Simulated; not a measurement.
# Pb2SO (model structure): optical spectrum from first principles

Aim: the dielectric function of Pb2SO (model structure), and the optical constants that follow from it. The structure is a model built here, which may or may not match a known phase. It was built so: 1 of the 2 S atoms of the cell replaced by O in the Cmcm structure of PbS.

Program: an electronic-structure code. Level of theory: DFT, PBE, plane-wave PAW, default files, scalar-relativistic, independent-particle optical response without local fields. Results are calculated unless marked as measured.

This is a report of a sequence of runs, with most program output left out.

**1. The structure**

It takes space group Amm2 (No. 38, orthorhombic). Conventional cell: a = 3.980 Å, b = 3.869 Å, c = 11.145 Å, α = 90.00°, β = 90.00°, γ = 90.00°. Pb has 1 O at 2.50 Å and 4 S at 2.78 Å nearest. Nearest to Pb lie 1 S at 2.50 Å and 4 O at 2.78 Å. Nearest to S lie 5 Pb at 2.50 to 2.78 Å. Nearest to O lie 5 Pb at 2.50 to 2.78 Å. 1 of the 2 S atoms of the cell replaced by O in the Cmcm structure of PbS. Farther neighbours and most contacts between anions are not listed.

**2. Relaxation**

The structure was built or cut out here, so it is relaxed before any spectrum is computed.

This step: DFT, PBE, plane-wave PAW, default files, scalar-relativistic, relaxation.

The input, input.yaml:

```yaml
crystal:
  lattice:
    - [1.93452174, -5.57238348, 0.0]
    - [1.93452174, 5.57238348, 0.0]
    - [0.0, 0.0, 3.98010946]
  atoms:
    - { symbol: Pb, position: [0.13056335, 0.86943665, 0.25] }
    - { symbol: Pb, position: [0.86943665, 0.13056335, 0.75] }
    - { symbol: S, position: [0.64520291, 0.35479709, 0.75] }
    - { symbol: O, position: [0.35479709, 0.64520291, 0.25] }
kpoints:
  mp_grid: { grid: [6, 6, 6] }
scf:
  occupations: { method: fermi_dirac, width: 0.05 }
hamiltonian:
  xc: pbe
  pseudopotentials: { kind: paw }
output:
  forces: true
  stress: true
relax:
  f_tol: 0.02
  max_steps: 50
  cell: {}
```

Run with:

```console
$ dft run input.yaml --threads 4 --pin off --max-ram 8192MiB --backend cpu --events-out ev --progress --plain --runs-dir out
```

The job ended after 21 s (4 threads of Intel Xeon 6975P-C (Granite Rapids), shared host; peak memory 0.52 GiB; 75 s of CPU time).

Relaxation path:

```
step  energy less that of the first step (eV)  largest force component (eV/Å)  pressure (GPa)  volume (Å³)
   1                                   0.0000                          1.4411            4.79        85.81
   2                                  -0.2981                          0.6315           -0.20        91.81
   3                                  -0.2889                          0.9231            0.23        95.76
   4                                  -0.3402                          0.0476            0.28        93.71
   5                                  -0.3404                          0.0363           -0.13        94.67
   6                                  -0.3406                          0.0121           -0.03        94.63
  7*                                  -0.3543                          0.0123            0.18        94.63
   8                                  -0.3544                          0.0124            0.01        95.44
   9                                  -0.3543                          0.0067            0.01        95.71
 10*                                  -0.3554                          0.0067            0.02        95.71
  11                                  -0.3553                          0.0029            0.00        95.82
 12*                                  -0.3554                          0.0029            0.00        95.82
```

Relaxation steps marked * repeat the geometry before them on a plane-wave basis chosen anew for their cell, so energy and pressure can jump there. Relaxation step 3 was tried and not accepted.

Forces are held to the 4 operations that the run works with; a distortion that breaks them can't arise in this run.

```
conventional cell, symmetrised  before   after   change
                         a (Å)   3.980   4.063   +2.1 %
                         b (Å)   3.869   4.000   +3.4 %
                         c (Å)  11.145  11.791   +5.8 %
              volume (Å³/atom)   21.45   23.96  +11.7 %
```

The atoms that moved most (Å, as changes of fractional coordinates times the final cell):

```
atom     dx      dy     dz  length
  O4  0.000   0.218  0.000   0.218
 Pb1  0.000  -0.180  0.000   0.180
 Pb2  0.000  -0.030  0.000   0.030
  S3  0.000  -0.008  0.000   0.008
```

Final coordinates:

```cif
data_structure
_symmetry_space_group_name_H-M 'P 1'
_symmetry_Int_Tables_number 1
_cell_length_a 6.2257
_cell_length_b 6.2257
_cell_length_c 4.0629
_cell_angle_alpha 90.000
_cell_angle_beta 90.000
_cell_angle_gamma 142.520
_cell_volume 95.82
loop_
_atom_site_label
_atom_site_type_symbol
_atom_site_fract_x
_atom_site_fract_y
_atom_site_fract_z
_atom_site_occupancy
Pb1 Pb 0.14587 0.85413 0.25000 1
Pb2 Pb 0.87195 0.12805 0.75000 1
S3 S 0.64585 0.35415 0.75000 1
O4 O 0.33633 0.66367 0.25000 1
```

The relaxation ends with a largest force component of 0.0029 eV/Å and a pressure of 0.00 GPa.

**3. Ground state and bands**

First the ground state: is it a metal or has it a gap?

This step: DFT, PBE, plane-wave PAW, default files, scalar-relativistic, ground state.

The input, input.yaml:

```yaml
crystal:
  lattice:
    - [2.0001379452, -5.8956616211, 0.0]
    - [2.0001379452, 5.8956616211, 0.0]
    - [0.0, 0.0, 4.0628773765]
  atoms:
    - { symbol: Pb, position: [0.1458687429, 0.8541312571, 0.25] }
    - { symbol: Pb, position: [0.8719513102, 0.1280486898, 0.75] }
    - { symbol: S, position: [0.6458543586, 0.3541456414, 0.75] }
    - { symbol: O, position: [0.3363255883, 0.6636744117, 0.25] }
kpoints:
  mp_grid: { grid: [6, 6, 6] }
  band_path:
    path:
      - [[0.0, 0.0, 0.0], [0.27877364, 0.27877364, 0.0], [0.0, 0.5, 0.0], [0.0, 0.5, 0.5], [0.27877364, 0.27877364, 0.5], [0.0, 0.0, 0.5], [0.0, 0.0, 0.0], [-0.5, 0.5, 0.0], [-0.27877364, 0.72122636, 0.0], [-0.27877364, 0.72122636, 0.5], [-0.5, 0.5, 0.5], [-0.5, 0.5, 0.0]]
      - [[0.0, 0.0, 0.5], [-0.5, 0.5, 0.5]]
    npoints: 5
scf:
  occupations: { method: fermi_dirac, width: 0.05 }
  n_extra_bands: 8
hamiltonian:
  xc: pbe
  pseudopotentials: { kind: paw }
output:
  forces: true
  stress: true
  populations: true
  write_bands: true
  write_density: true
  write_potential: true
  elf: true
  volumetric_format: npy
```

It took 4.7 s on 4 threads; peak memory 0.53 GiB; 15 s of CPU time.

This step gave:

```
free energy                  : -25282.2522 eV
Fermi energy                 : 8.265 eV
gap by band count            : 0.3969 eV
electrons                    : 40
symmetry operations          : 4
pressure                     : 0.002373 GPa
volume                       : 95.82 Å³
gap on the path              : 0.3855 eV
least direct gap on the path : 0.8940 eV
```

There is a gap, 0.39 eV on the path, so no carriers' term is needed. The cell is left with a pressure of 0.0 GPa after its relaxation.

Electronic bands along the path, in eV, zero at the Fermi level; v1 is the highest filled band, c1 the lowest empty one:

```
          point     v4     v3     v2     v1    c1    c2    c3    c4
              Γ  -3.34  -2.27  -2.19  -1.40  3.63  3.98  4.41  4.54
0.40 of the way  -2.74  -2.02  -1.80  -1.27  1.44  3.73  3.97  4.30
              X  -2.24  -2.00  -1.89  -0.48  0.50  1.62  2.28  2.54
0.60 of the way  -2.19  -2.01  -1.73  -0.43  0.57  1.49  2.29  2.48
              S  -2.18  -2.01  -1.70  -0.39  0.60  1.47  2.30  2.40
0.40 of the way  -2.96  -2.33  -2.02  -1.63  1.16  2.15  3.03  3.37
              R  -3.45  -3.32  -2.34  -2.21  2.34  2.59  3.11  4.34
0.40 of the way  -3.36  -3.29  -2.36  -2.21  2.25  2.39  3.36  4.53
              A  -3.20  -3.12  -2.36  -2.20  1.99  2.11  3.71  5.07
0.60 of the way  -3.14  -2.53  -2.24  -2.01  1.74  2.74  3.38  3.56
              Z  -2.12  -1.94  -1.58  -0.16  0.73  1.38  2.64  3.25
0.60 of the way  -3.02  -2.12  -1.90  -1.35  2.77  3.54  3.65  3.91
              Γ  -3.34  -2.27  -2.19  -1.40  3.63  3.98  4.41  4.54
0.60 of the way  -3.45  -2.28  -2.17  -1.36  2.00  3.95  4.36  4.37
              Y  -2.82  -2.34  -2.12  -1.32  0.86  3.76  4.45  4.63
0.40 of the way  -2.73  -2.21  -1.82  -1.39  1.03  3.12  3.40  4.09
             X1  -2.24  -2.00  -1.89  -0.48  0.50  1.62  2.28  2.54
0.60 of the way  -2.93  -2.60  -2.25  -2.00  1.05  2.62  3.37  4.51
             A1  -3.20  -3.12  -2.36  -2.20  1.99  2.11  3.71  5.07
0.60 of the way  -2.38  -2.07  -1.61  -1.22  0.22  1.58  3.47  3.79
              T  -2.04  -2.03  -1.73  -1.15  0.72  1.28  2.64  2.77
0.60 of the way  -2.71  -2.00  -1.66  -1.32  1.10  1.65  4.17  4.27
              Y  -2.82  -2.34  -2.12  -1.32  0.86  3.76  4.45  4.63
      jump to Z  -2.12  -1.94  -1.58  -0.16  0.73  1.38  2.64  3.25
0.60 of the way  -2.14  -2.00  -1.64  -0.78  0.77  1.39  2.73  3.29
              T  -2.04  -2.03  -1.73  -1.15  0.72  1.28  2.64  2.77
```

Valence density in the ac plane of the conventional cell at fractional y = 0.000, with atoms of Pb and S and O within 0.2 Å of it. It is the smooth field of the valence electrons, not physical close to the nuclei.

Ten steps, logarithmic in the rise over the least value, from '_' (0.02 × 1e0 e/Å³) to '@' (8.92 × 1e0 e/Å³), each cell a mean:
```
::::....____________......::
++++==::..________..::--==++
@@%%**==::..____....--++##%%
@@@@##++::....__..::--**%%@@
%%##++--::..______..::==**##
====--::..__________..::--==
**++==::..__________..--==++
@@%%**--..________..::==##%%
%%##++--..________..::==**%%
++==--..____________..::--==
....______________________..
____________________________
________............________
______..::--======--::..____
__....--==++++++++++--::..__
__..::--==++==--++++==::....
____..::==++++++++==--::..__
______..::--====----::..____
______..::--====----::..____
____..::==**######++--..____
____..--**%%@@@@@@##++::..__
____..--++##%%@@%%**==::..__
____..::--==++**++==::..____
______....::::::::....______
```

Electrostatic potential energy in the ac plane of the conventional cell at fractional y = 0.000, with atoms of Pb and S and O within 0.2 Å of it. With pseudopotentials it is smooth inside the atoms' cores, unlike the true potential.

Ten even steps from '_' (-33 eV) to '@' (13 eV), each cell a mean:
```
%%%%@@@@@@@@@@@@@@@@@@@@%%%%
--==**%%@@@@@@@@@@@@%%##++--
..____++%%@@@@@@@@%%##--__..
--..__--##%%@@@@@@%%**..__::
____::**%%@@@@@@@@%%##==..__
++**##%%@@@@@@@@@@@@@@%%##**
++##@@@@@@@@@@@@@@@@@@@@%%**
__..**@@@@@@@@@@@@@@@@%%==__
__::##@@@@@@@@@@@@@@@@@@==..
%%%%@@@@@@@@@@@@@@@@@@@@@@%%
@@@@@@@@@@@@@@@@@@@@@@@@@@@@
@@@@@@@@@@@@@@@@@@@@@@@@@@@@
@@@@@@@@@@@@@@@@@@@@@@@@@@@@
@@@@@@@@@@%%****##%%@@@@@@@@
@@@@@@%%**::......==%%@@@@@@
@@@@@@%%++....::..::##@@@@@@
@@@@@@@@##==::..--++%%@@@@@@
@@@@@@@@@@%%####%%%%@@@@@@@@
@@@@@@@@%%##******##%%@@@@@@
@@@@%%##==..______::**%%@@@@
@@@@%%**..__::--..__--##%%@@
@@@@%%##::__....____==%%@@@@
@@@@@@%%##==::::--++##%%@@@@
@@@@@@@@@@%%%%%%%%%%@@@@@@@@
```

**4. Spectrum**

With the density converged, the vertical transitions are summed over the zone.

This step: DFT, PBE, plane-wave PAW, default files, scalar-relativistic, independent-particle optical response without local fields.

input.yaml, the sections that differ from step 3:

```yaml
kpoints:
  mp_grid: { grid: [6, 6, 6] }
scf:
  occupations: { method: fixed }
output:
  optics:
    e_range: [0, 22]
    de: 0.05
    sigma: 0.2
    nscf_kmesh: { grid: [8, 8, 8] }
    bands: { spectra_wanted_up_to: 22 }
# crystal, hamiltonian: as in step 3
```

It took 76 s on 4 threads; peak memory 2.1 GiB.

Read-outs, printed or worked out from the files:

* electronic dielectric constant ε∞, mean over x, y and z (by symmetry where fewer were run): 14.80
* absorption onset, first axis (α over 10⁴ cm⁻¹, or the direct gap if that lies higher): 0.8309 eV
* main peak of Im epsilon, first axis: 3.113 eV
* centre of weight of the strongest loss peak in the window: 14.76 eV
* photocurrent from vertical transitions in a film 500 nm thick on a perfect mirror (two passes), AM1.5G, no front reflection, all carriers collected: 52.66 mA/cm²
* least direct gap on the mesh: 0.8309 eV
* bands summed: 73
* spectra valid up to: 31.51 eV
* program's estimate of the k-sum error in Im epsilon: 0.08 %
* electrons in the f-sum: 34.80

The Im ε has structure finer than the step of the table below, so its rows give means over 0.5 eV, whole bins alone (the curve runs from 0 to 22 eV). Peaks (eV: height): E ∥ x 1.25: 11.8, 3.10: 18.6; E ∥ y 1.20: 4.56, 3.85: 16.4; E ∥ z 1.10: 14.5, 3.05: 22.3.

Table of Im ε by photon energy; means over each step:

```
photon energy (eV)  E ∥ x  E ∥ y  E ∥ z
               0.5  0.532  0.114  0.664
               1.0   7.93   3.13   11.4
               1.5   8.09   2.96   7.77
               2.0   8.61   2.46   8.15
               2.5   12.4   5.20   14.7
               3.0   17.3   11.0   21.3
               3.5   16.1   13.5   15.8
               4.0   11.8   15.0   10.0
               4.5   8.66   12.0   8.08
               5.0   8.02   9.43   7.76
               5.5   6.22   7.63   6.01
               6.0   4.13   5.31   3.81
               6.5   2.63   4.78   3.10
               7.0   2.12   4.37   2.90
               7.5   2.05   3.22   2.10
               8.0   2.29   2.17   2.10
               8.5   2.59   2.03   2.22
               9.0   2.83   2.83   2.64
               9.5   3.06   3.31   2.89
              10.0   2.90   3.25   2.81
              10.5   2.16   2.12   2.13
              11.0   1.93   1.79   1.84
              11.5   1.70   1.54   1.49
              12.0   1.38   1.36   1.34
              12.5   1.10   1.17   1.11
              13.0  0.860  0.974  0.916
              13.5  0.722  0.816  0.790
              14.0  0.590  0.716  0.636
              14.5  0.468  0.529  0.446
              15.0  0.421  0.458  0.386
              15.5  0.389  0.429  0.391
              16.0  0.356  0.362  0.367
              16.5  0.353  0.314  0.317
              17.0  0.346  0.331  0.349
              17.5  0.389  0.374  0.399
              18.0  0.451  0.451  0.474
              18.5  0.516  0.552  0.545
              19.0  0.554  0.556  0.581
              19.5  0.618  0.594  0.641
              20.0  0.659  0.626  0.629
              20.5  0.715  0.695  0.674
              21.0  0.736  0.667  0.664
              21.5  0.639  0.482  0.615
```

Table of Re ε by photon energy:

```
photon energy (eV)   E ∥ x   E ∥ y    E ∥ z
                 0    15.8    11.2     17.4
                 1    20.2    13.3     20.3
                 2    14.9    12.1     15.2
                 3    9.44    13.3     7.03
                 4   -2.58    2.72    -2.90
                 5   -2.22   -1.98    -2.15
                 6   -3.20   -2.20    -2.70
                 7  -0.959   -1.77    -1.34
                 8  0.0467   -1.12  -0.0138
                 9  0.0981   0.447    0.267
                10  -0.874   -1.06   -0.746
                11  -0.561  -0.815   -0.702
                12  -0.590  -0.653   -0.542
                13  -0.412  -0.485   -0.379
                14  -0.147  -0.244   -0.220
                15   0.186  0.0875    0.185
                16   0.414   0.278    0.381
                17   0.626   0.571    0.656
                18   0.796   0.775    0.817
                19   0.808   0.694    0.784
                20   0.786   0.671    0.727
                21   0.633   0.521    0.647
                22   0.523   0.568    0.543
```

(Continued in part 2 of 2.)

[Logs are printed without paths, hosts, clocks, repeated set-up lines and the standing remarks that a program may print on its own settings, such as how far it seeks lower states.]

[Hosts, paths, dates, database ids (printed as entryN), source tags and the programs' standing remarks are cut or masked in the printed files.]
